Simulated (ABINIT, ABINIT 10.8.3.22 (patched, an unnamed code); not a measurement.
# CsBr (Pm-3m): one start, several treatments of the self-energy

Wanted: the gap of CsBr (Pm-3m) under several approximations, with cost.

Program: ABINIT 10.8.3.22 (patched build). Level of theory: PBE and many-body steps on it, plane waves. Results are calculated unless marked as measured.

The database entry behind the starting cell differs from later determinations by our own check (0.1 to 0.3 % short, probably kX units), so it need not match the best structure at ambient conditions.

## Step 1: Starting point

Symmetry: Pm-3m, No. 221, cubic system. The conventional cell has a = 4.286 Å, b = 4.286 Å, c = 4.286 Å, α = 90.00°, β = 90.00°, γ = 90.00°. Nearest to Cs lie 8 Br at 3.71 Å. Br has 8 Cs at 3.71 Å nearest. Farther neighbours and most contacts between anions are not listed.

Structure file:

```cif
data_structure
_symmetry_space_group_name_H-M 'Pm-3m'
_symmetry_Int_Tables_number 221
_cell_length_a 4.2860
_cell_length_b 4.2860
_cell_length_c 4.2860
_cell_angle_alpha 90.000
_cell_angle_beta 90.000
_cell_angle_gamma 90.000
_cell_volume 78.73
loop_
_atom_site_label
_atom_site_type_symbol
_atom_site_symmetry_multiplicity
_atom_site_Wyckoff_symbol
_atom_site_fract_x
_atom_site_fract_y
_atom_site_fract_z
_atom_site_occupancy
Cs1 Cs 1 a 0.00000 0.00000 0.00000 1
Br1 Br 1 b 0.50000 0.50000 0.50000 1
```

The cell and positions come from the Crystallography Open Database and are kept as given unless a step says otherwise. Spin-orbit coupling is left out unless a step names it.

## Step 2: Empty states on the mesh, 2×2×2 mesh, 147 bands

This step: ABINIT 10.8.3.22 (patched build); DFT, PBE, plane waves, norm-conserving pseudopotentials.

The sums over transitions need many empty states on a uniform mesh; this step solves for them.

Input file run.abi:

```
acell 3*1.0 Angstrom
rprim 
  4.286000000000 0.000000000000 0.000000000000
  0.000000000000 4.286000000000 0.000000000000
  0.000000000000 0.000000000000 4.286000000000
ntypat 2
znucl 55 35
natom 2
typat 1 2
xred 
  0.000000000000 0.000000000000 0.000000000000
  0.500000000000 0.500000000000 0.500000000000
pp_dirpath "pseudos"
pseudos "Cs.upf, Br.upf"
ecut 19
ngkpt 2 2 2
nshiftk 1
shiftk 0 0 0
kptopt 1
chksymbreak 0
iscf -2
irdden 1
istwfk *1
nband 147
nbdbuf 12
tolwfr 1e-09
nstep 60
prtvol 0
indata_prefix "in"
outdata_prefix "out"
tmpdata_prefix "tmp"
```

Run with:

```
> abinit run.abi > log
```

Numbers of over 12 decimals in the logs are rounded to 6 here.

Log:

```text
.Version 10.8.3.22 of ABINIT. v10.8.2 released Aug 2026.

 Symmetries : space group Pm -3 m (#221); Bravais cP (primitive cubic)
[... echo of the input left out ...]
== DATASET  1 ==================================================================
-   mpi_nproc: 1, omp_nthreads: -1 (-1 if OMP is not activated)

--- !DatasetInfo
iteration_state: {dtset: 1, }
dimensions: {natom: 2, nkpt: 4, mband: 147, nsppol: 1, nspinor: 1, nspden: 1, mpw: 2176, }
cutoff_energies: {ecut:  19.0, pawecutdg:  -1.0, }
[...]
2.62329    2.62522    2.62522    2.76256    2.76256    2.76256    2.77668    2.77668
   2.77668    2.77973    2.84814    2.84814    2.84814    2.85439    2.90296    2.90296
   2.90400    2.90687    2.90687
 prteigrs : prtvol=0 or 1, do not print more k-points.

== END DATASET(S) ==============================================================
================================================================================

 -outvars: echo values of variables after computation  --------
            nband         147
             nkpt           4
          spgroup         221
 [... the other variables as echoed above ...]

 Calculation completed.
```

Elapsed: 64 s, on 1 MPI rank of Arm Neoverse N1, shared host; peak memory 0.08 GiB.

Numbers from this step:

| Quantity | Value |
| --- | --- |
| gap | 4.527 eV |
| k of the valence top | 0, 0, 0 |
| k of the conduction bottom | 0, 0, 0 |
| least direct gap | 4.527 eV |
| k points computed | 4 |
| lowest point of the top converged band, above the valence top | 69.2854 eV |

On this mesh the gap is 4.527 eV.

The density comes from a self-consistent run that is not shown.

## Step 3: Screening, 2×2×2 mesh, 60 bands, screening to 114.3 eV

The RPA dielectric matrix is built and inverted for each q.

This step: RPA screening on PBE, plane waves, norm-conserving pseudopotentials.

run.abi, as its differences from that of step 2:

```diff
@@ -20,10 +20,11 @@
 chksymbreak 0
-iscf -2
-irdden 1
 istwfk *1
-nband 147
-nbdbuf 12
-tolwfr 1e-09
-nstep 60
-prtvol 0
+occopt 1
+irdwfk 1
+optdriver 3
+nband 60
+ecuteps 4.2
+inclvkb 2
+awtr 1
+symchi 1
 indata_prefix "in"
```

Run with:

```
> abinit run.abi > log
```

Log:

```text
.Version 10.8.3.22 of ABINIT. v10.8.2 released Aug 2026.

 Symmetries : space group Pm -3 m (#221); Bravais cP (primitive cubic)
[... echo of the input left out ...]
== DATASET  1 ==================================================================
-   mpi_nproc: 1, omp_nthreads: -1 (-1 if OMP is not activated)

--- !DatasetInfo
iteration_state: {dtset: 1, }
dimensions: {natom: 2, nkpt: 4, mband: 60, nsppol: 1, nspinor: 1, nspden: 1, mpw: 2176, }
cutoff_energies: {ecut:  19.0, pawecutdg:  -1.0, }
electrons: {nelect:   1.60000000E+01, charge:   0.00000000E+00, occopt:   1.00000000E+00, tsmear:   1.00000000E-02, }

 SCREENING: Calculation of the susceptibility and dielectric matrices

 Based on a program developped by R.W. Godby, V. Olevano, G. Onida, and L. Reining.
 Incorporated in ABINIT by V. Olevano, G.-M. Rignanese, and M. Torrent.
.Using double precision arithmetic ; gwpc =  8

[... cell and pseudopotentials left out ...]
--------------------------------------------------------------------------------

 ==== K-mesh for the wavefunctions ====
 Number of points in the irreducible wedge :     4
[... list of points left out ...]
 Together with 48 symmetry operations and time-reversal symmetry
 yields     8 points in the full Brillouin Zone.

 ==== Q-mesh for the screening function ====
 Number of points in the irreducible wedge :     4
[... list of points left out ...]
 Together with 48 symmetry operations and time-reversal symmetry
 yields     8 points in the full Brillouin Zone.

 setmesh: FFT mesh size selected  =    24x   24x   24
          total number of points  =        13824

 vcoul_init : cutoff-mode = AUXILIARY_FUNCTION
 q-points for optical limit:   1
     1)      0.000010    0.000020    0.000030

- screening: taking advantage of time-reversal symmetry
- Maximum band index for partially occupied states nbvw = 8
- Remaining bands to be divided among processors   nbcw = 52
- Number of bands treated by each node ~52

 Number of electrons calculated from density =   16.0000; Expected =   16.0000
 average of density, n =  0.030114
 r_s =    1.9940
 omega_plasma =   16.7394 [eV]

 calculating chi0 at frequencies [eV] :
  1    0.000000E+00    0.000000E+00
  2    0.000000E+00    1.673937E+01

--------------------------------------------------------------------------------
  q-point number  1        q = ( 0.000000, 0.000000, 0.000000) [r.l.u.]
--------------------------------------------------------------------------------
[... chi0 elements left out ...]
 For q-point:  0.000010 0.000020 0.000030
  dielectric constant =   3.3766
  dielectric constant without local fields =   3.9758

  Average fulfillment of the sum rule on Im[epsilon] for q-point    1 :     70.91  [%]
[... wings left out ...]
  q-point number  2        q = ( 0.500000, 0.000000, 0.000000) [r.l.u.]
--------------------------------------------------------------------------------
[... chi0 elements left out ...]
  Average fulfillment of the sum rule on Im[epsilon] for q-point    2 :     83.58  [%]

 [... 2 further q-points ...]
```

Wall time 9.3 s (1 MPI rank); peak memory 0.12 GiB.

This step gave:

- ε∞ with local fields, on this mesh, along the program's q direction: 3.377
- the same without local fields: 3.976
- plasma frequency: 16.74 eV
- plane waves in the screening matrix: 203

Local fields lower ε∞ by 15 %. On a Γ-centred mesh this coarse the value itself is usually too large, while a short band sum pulls it down.

## Step 4: G0W0, Godby-Needs plasmon pole

The self-energy is evaluated for the states that the input lists, and the levels follow from it, in one-shot runs by the linearised quasiparticle equation.

This step: G0W0 on PBE, plane waves, norm-conserving pseudopotentials.

run.abi, as its differences from that of step 3:

```diff
@@ -23,8 +23,15 @@
 irdwfk 1
-optdriver 3
+optdriver 4
 nband 60
+gwcalctyp 0
+ecutsigx 19
+symsigma 1
+nkptgw 1
+kptgw 
+  0.0000000000 0.0000000000 0.0000000000
+bdgw 
+  6 11
 ecuteps 4.2
-inclvkb 2
-awtr 1
-symchi 1
+irdscr 1
+ppmodel 1
 indata_prefix "in"
```

Run with:

```
> abinit run.abi > log
```

Log:

```text
.Version 10.8.3.22 of ABINIT. v10.8.2 released Aug 2026.

 Symmetries : space group Pm -3 m (#221); Bravais cP (primitive cubic)
[... echo of the input left out ...]
== DATASET  1 ==================================================================
-   mpi_nproc: 1, omp_nthreads: -1 (-1 if OMP is not activated)

--- !DatasetInfo
iteration_state: {dtset: 1, }
dimensions: {natom: 2, nkpt: 4, mband: 60, nsppol: 1, nspinor: 1, nspden: 1, mpw: 2176, }
cutoff_energies: {ecut:  19.0, pawecutdg:  -1.0, }
electrons: {nelect:   1.60000000E+01, charge:   0.00000000E+00, occopt:   1.00000000E+00, tsmear:   1.00000000E-02, }

 SIGMA: Calculation of the GW corrections

 Based on a program developped by R.W. Godby, V. Olevano, G. Onida, and L. Reining.
 Incorporated in ABINIT by V. Olevano, G.-M. Rignanese, and M. Torrent.
.Using double precision arithmetic ; gwpc =  8

[... cell and pseudopotentials left out ...]
--------------------------------------------------------------------------------

 ==== K-mesh for the wavefunctions ====
 Number of points in the irreducible wedge :     4
[... list of points left out ...]
 Together with 48 symmetry operations and time-reversal symmetry
 yields     8 points in the full Brillouin Zone.

 ==== Q-mesh for screening function ====
 Number of points in the irreducible wedge :     4
[... list of points left out ...]
 Together with 48 symmetry operations and time-reversal symmetry
 yields     8 points in the full Brillouin Zone.

 vcoul_init : cutoff-mode = AUXILIARY_FUNCTION
 q-points for optical limit:   1
     1)      0.000010    0.000020    0.000030
 setmesh: FFT mesh size selected  =    32x   32x   32
          total number of points  =        32768

 Number of electrons calculated from density =   16.0000; Expected =   16.0000
 average of density, n =  0.030114
 r_s =    1.9940
 omega_plasma =   16.7394 [eV]

 === KS Band Gaps ===
  >>>> For spin  1
   Minimum direct gap =   4.5267 [eV], located at k-point      :   0.0000  0.0000  0.0000
   Fundamental gap    =   4.5267 [eV], Top of valence bands at :   0.0000  0.0000  0.0000
                                       Bottom of conduction at :   0.0000  0.0000  0.0000
 SIGMA fundamental parameters:
 PLASMON POLE MODEL  1
 number of plane-waves for SigmaX                 2103
 number of plane-waves for SigmaC and W            203
 number of plane-waves for wavefunctions          2103
 number of bands                                    60
 number of independent spin polarizations            1
 number of spinorial components                      1
 number of k-points in IBZ                           4
 number of q-points in IBZ                           4
 number of symmetry operations                      48
 number of k-points in BZ                            8
 number of q-points in BZ                            8
 number of frequencies for dSigma/dE                 9
 frequency step for dSigma/dE [eV]                0.25
 number of omega for Sigma on real axis              0
 max omega for Sigma on real axis  [eV]           0.00
 zcut for avoiding poles [eV]                     0.10

 EPSILON^-1 parameters (SCR file):
 dimension of the eps^-1 matrix on file            203
 dimension of the eps^-1 matrix used               203
 number of plane-waves for wavefunctions          2103
 number of bands                                    60
 number of q-points in IBZ                           4
 number of frequencies                               2
 number of real frequencies                          1
 number of imag frequencies                          1

 matrix elements of self-energy operator (all in [eV])

 Perturbative Calculation

--- !SelfEnergy_ee
iteration_state: {dtset: 1, }
kpoint     : [   0.000,    0.000,    0.000, ]
spin       : 1
KS_gap     :    4.527
QP_gap     :    6.265
Delta_QP_KS:    1.738
data: !SigmaeeData |
     Band     E0 <VxcDFT>   SigX SigC(E0)      Z dSigC/dE  Sig(E)    E-E0       E
        6   1.366 -12.789 -16.375   2.444   0.816  -0.225 -13.721  -0.932   0.433
        7   1.366 -12.789 -16.375   2.444   0.816  -0.225 -13.721  -0.932   0.433
        8   1.366 -12.789 -16.375   2.444   0.816  -0.225 -13.721  -0.932   0.433
        9   5.892  -7.224  -3.143  -3.134   0.851  -0.175  -6.418   0.806   6.699
       10   6.295  -7.280  -3.266  -2.999   0.845  -0.183  -6.421   0.858   7.153
       11   6.295  -7.280  -3.266  -2.999   0.845  -0.183  -6.421   0.858   7.153

== END DATASET(S) ==============================================================
================================================================================

 -outvars: echo values of variables after computation  --------
           etotal      0.0000000000E+00
            nband          60
             nkpt           4
          spgroup         221
 [... the other variables as echoed above ...]

 Calculation completed.
```

Wall time 8.2 s (1 MPI rank); peak memory 0.13 GiB.

Numbers from this step:

- G0W0 gap on the points computed: 6.266 eV
- starting gap on the mesh: 4.527 eV
- k of the valence top: 0, 0, 0
- k of the conduction bottom: 0, 0, 0
- Z at the valence top: 0.816
- Z at the conduction bottom: 0.851
- least direct G0W0 gap on the computed points: 6.266 eV

The gap on the mesh goes from 4.53 eV to 6.27 eV, a correction of +1.74 eV.

## Step 5: G0W0, Engel-Farid plasmon pole

run.abi, as its differences from that of step 4:

```diff
@@ -35,3 +35,3 @@
 irdscr 1
-ppmodel 1
+ppmodel 4
 indata_prefix "in"
```

Run with:

```
> abinit run.abi > log
```

Log:

```text
.Version 10.8.3.22 of ABINIT. v10.8.2 released Aug 2026.

 Symmetries : space group Pm -3 m (#221); Bravais cP (primitive cubic)
[... echo of the input left out ...]
== DATASET  1 ==================================================================
-   mpi_nproc: 1, omp_nthreads: -1 (-1 if OMP is not activated)

--- !DatasetInfo
iteration_state: {dtset: 1, }
dimensions: {natom: 2, nkpt: 4, mband: 60, nsppol: 1, nspinor: 1, nspden: 1, mpw: 2176, }
cutoff_energies: {ecut:  19.0, pawecutdg:  -1.0, }
electrons: {nelect:   1.60000000E+01, charge:   0.00000000E+00, occopt:   1.00000000E+00, tsmear:   1.00000000E-02, }

 SIGMA: Calculation of the GW corrections

 Based on a program developped by R.W. Godby, V. Olevano, G. Onida, and L. Reining.
 Incorporated in ABINIT by V. Olevano, G.-M. Rignanese, and M. Torrent.
.Using double precision arithmetic ; gwpc =  8

[... cell and pseudopotentials left out ...]
--------------------------------------------------------------------------------

 ==== K-mesh for the wavefunctions ====
 Number of points in the irreducible wedge :     4
[... list of points left out ...]
 Together with 48 symmetry operations and time-reversal symmetry
 yields     8 points in the full Brillouin Zone.

 ==== Q-mesh for screening function ====
 Number of points in the irreducible wedge :     4
[... list of points left out ...]
 Together with 48 symmetry operations and time-reversal symmetry
 yields     8 points in the full Brillouin Zone.

 vcoul_init : cutoff-mode = AUXILIARY_FUNCTION
 q-points for optical limit:   1
     1)      0.000010    0.000020    0.000030
 setmesh: FFT mesh size selected  =    32x   32x   32
          total number of points  =        32768

 Number of electrons calculated from density =   16.0000; Expected =   16.0000
[...]
number of k-points in BZ                            8
 number of q-points in BZ                            8
 number of frequencies for dSigma/dE                 9
 frequency step for dSigma/dE [eV]                0.25
 number of omega for Sigma on real axis              0
 max omega for Sigma on real axis  [eV]           0.00
 zcut for avoiding poles [eV]                     0.10

 EPSILON^-1 parameters (SCR file):
 dimension of the eps^-1 matrix on file            203
 dimension of the eps^-1 matrix used               203
 number of plane-waves for wavefunctions          2103
 number of bands                                    60
 number of q-points in IBZ                           4
 number of frequencies                               2
 number of real frequencies                          1
 number of imag frequencies                          1

 matrix elements of self-energy operator (all in [eV])

 Perturbative Calculation

--- !SelfEnergy_ee
iteration_state: {dtset: 1, }
kpoint     : [   0.000,    0.000,    0.000, ]
spin       : 1
KS_gap     :    4.527
QP_gap     :    6.288
Delta_QP_KS:    1.761
data: !SigmaeeData |
     Band     E0 <VxcDFT>   SigX SigC(E0)      Z dSigC/dE  Sig(E)    E-E0       E
        6   1.366 -12.789 -16.375   2.339   0.813  -0.229 -13.803  -1.014   0.352
        7   1.366 -12.789 -16.375   2.339   0.813  -0.229 -13.803  -1.014   0.352
        8   1.366 -12.789 -16.375   2.339   0.813  -0.229 -13.803  -1.014   0.352
        9   5.892  -7.224  -3.143  -3.205   0.853  -0.173  -6.477   0.747   6.639
       10   6.295  -7.280  -3.266  -3.069   0.850  -0.176  -6.476   0.804   7.099
       11   6.295  -7.280  -3.266  -3.069   0.850  -0.176  -6.476   0.804   7.099

== END DATASET(S) ==============================================================
================================================================================

 -outvars: echo values of variables after computation  --------
           etotal      0.0000000000E+00
            nband          60
             nkpt           4
          spgroup         221
 [... the other variables as echoed above ...]

 Calculation completed.
```

Wall time 5 s (1 MPI rank); peak memory 0.13 GiB.

Numbers from this step:

| Property | Result |
| --- | --- |
| G0W0 gap on the points computed | 6.287 eV |
| starting gap on the mesh | 4.527 eV |
| k of the valence top | 0, 0, 0 |
| k of the conduction bottom | 0, 0, 0 |
| Z at the valence top | 0.813 |
| Z at the conduction bottom | 0.853 |
| least direct G0W0 gap on the computed points | 6.287 eV |

Against G0W0 in ABINIT (2×2×2 mesh, 60 bands, screening to 114.3 eV, Godby-Needs plasmon pole), the gap moves by +0.021 eV.

## Step 6: G0W0, Hybertsen-Louie plasmon pole

run.abi, as its differences from that of step 5:

```diff
@@ -35,3 +35,3 @@
 irdscr 1
-ppmodel 4
+ppmodel 2
 indata_prefix "in"
```

Run with:

```
> abinit run.abi > log
```

Log:

```text
.Version 10.8.3.22 of ABINIT. v10.8.2 released Aug 2026.

 Symmetries : space group Pm -3 m (#221); Bravais cP (primitive cubic)
[... echo of the input left out ...]
== DATASET  1 ==================================================================
-   mpi_nproc: 1, omp_nthreads: -1 (-1 if OMP is not activated)

--- !DatasetInfo
iteration_state: {dtset: 1, }
dimensions: {natom: 2, nkpt: 4, mband: 60, nsppol: 1, nspinor: 1, nspden: 1, mpw: 2176, }
cutoff_energies: {ecut:  19.0, pawecutdg:  -1.0, }
[...]
9   5.892  -7.224  -3.143  -3.260   0.867  -0.154  -6.512   0.712   6.604
       10   6.295  -7.280  -3.266  -3.131   0.865  -0.156  -6.516   0.764   7.059
       11   6.295  -7.280  -3.266  -3.131   0.865  -0.156  -6.516   0.764   7.059

== END DATASET(S) ==============================================================
================================================================================

 -outvars: echo values of variables after computation  --------
           etotal      0.0000000000E+00
            nband          60
             nkpt           4
          spgroup         221
 [... the other variables as echoed above ...]

 Calculation completed.
```

Elapsed: 8 s, on 1 MPI rank; peak memory 0.13 GiB.

This step gave:

```yaml
g0w0_gap_on_the_points_computed: 6.399 eV
starting_gap_on_the_mesh: 4.527 eV
k_of_the_valence_top: 0, 0, 0
k_of_the_conduction_bottom: 0, 0, 0
least_direct_g0w0_gap_on_the_computed_points: 6.399 eV
```

Against G0W0 in ABINIT (2×2×2 mesh, 60 bands, screening to 114.3 eV, Godby-Needs plasmon pole), the gap moves by +0.133 eV.

(Part 1 of 2 ends here.)

[Paths, hosts, dates, memory and timing lines, banners, echoed tables and standing remarks are left out of the program output.]

[Logs are printed without paths, hosts, clocks, repeated set-up lines and the standing remarks that a program may print on its own settings, such as how far it seeks lower states.]

[Runs of the session that timed out or met a known fault of the program may be left out.]

[Hosts, paths, dates, database ids (printed as entryN), source tags and the programs' standing remarks are cut or masked in the printed files.]

[G0W0 gaps are taken among the corrected bands and points alone; a level outside them can change the order at an edge.]

[Where the unnamed code stands beside ABINIT at settings called matched, ABINIT's density can come from a denser mesh and the files from another edition; pairs whose starting gaps differed by over 0.03 eV were left out, so agreement reads better than it is.]
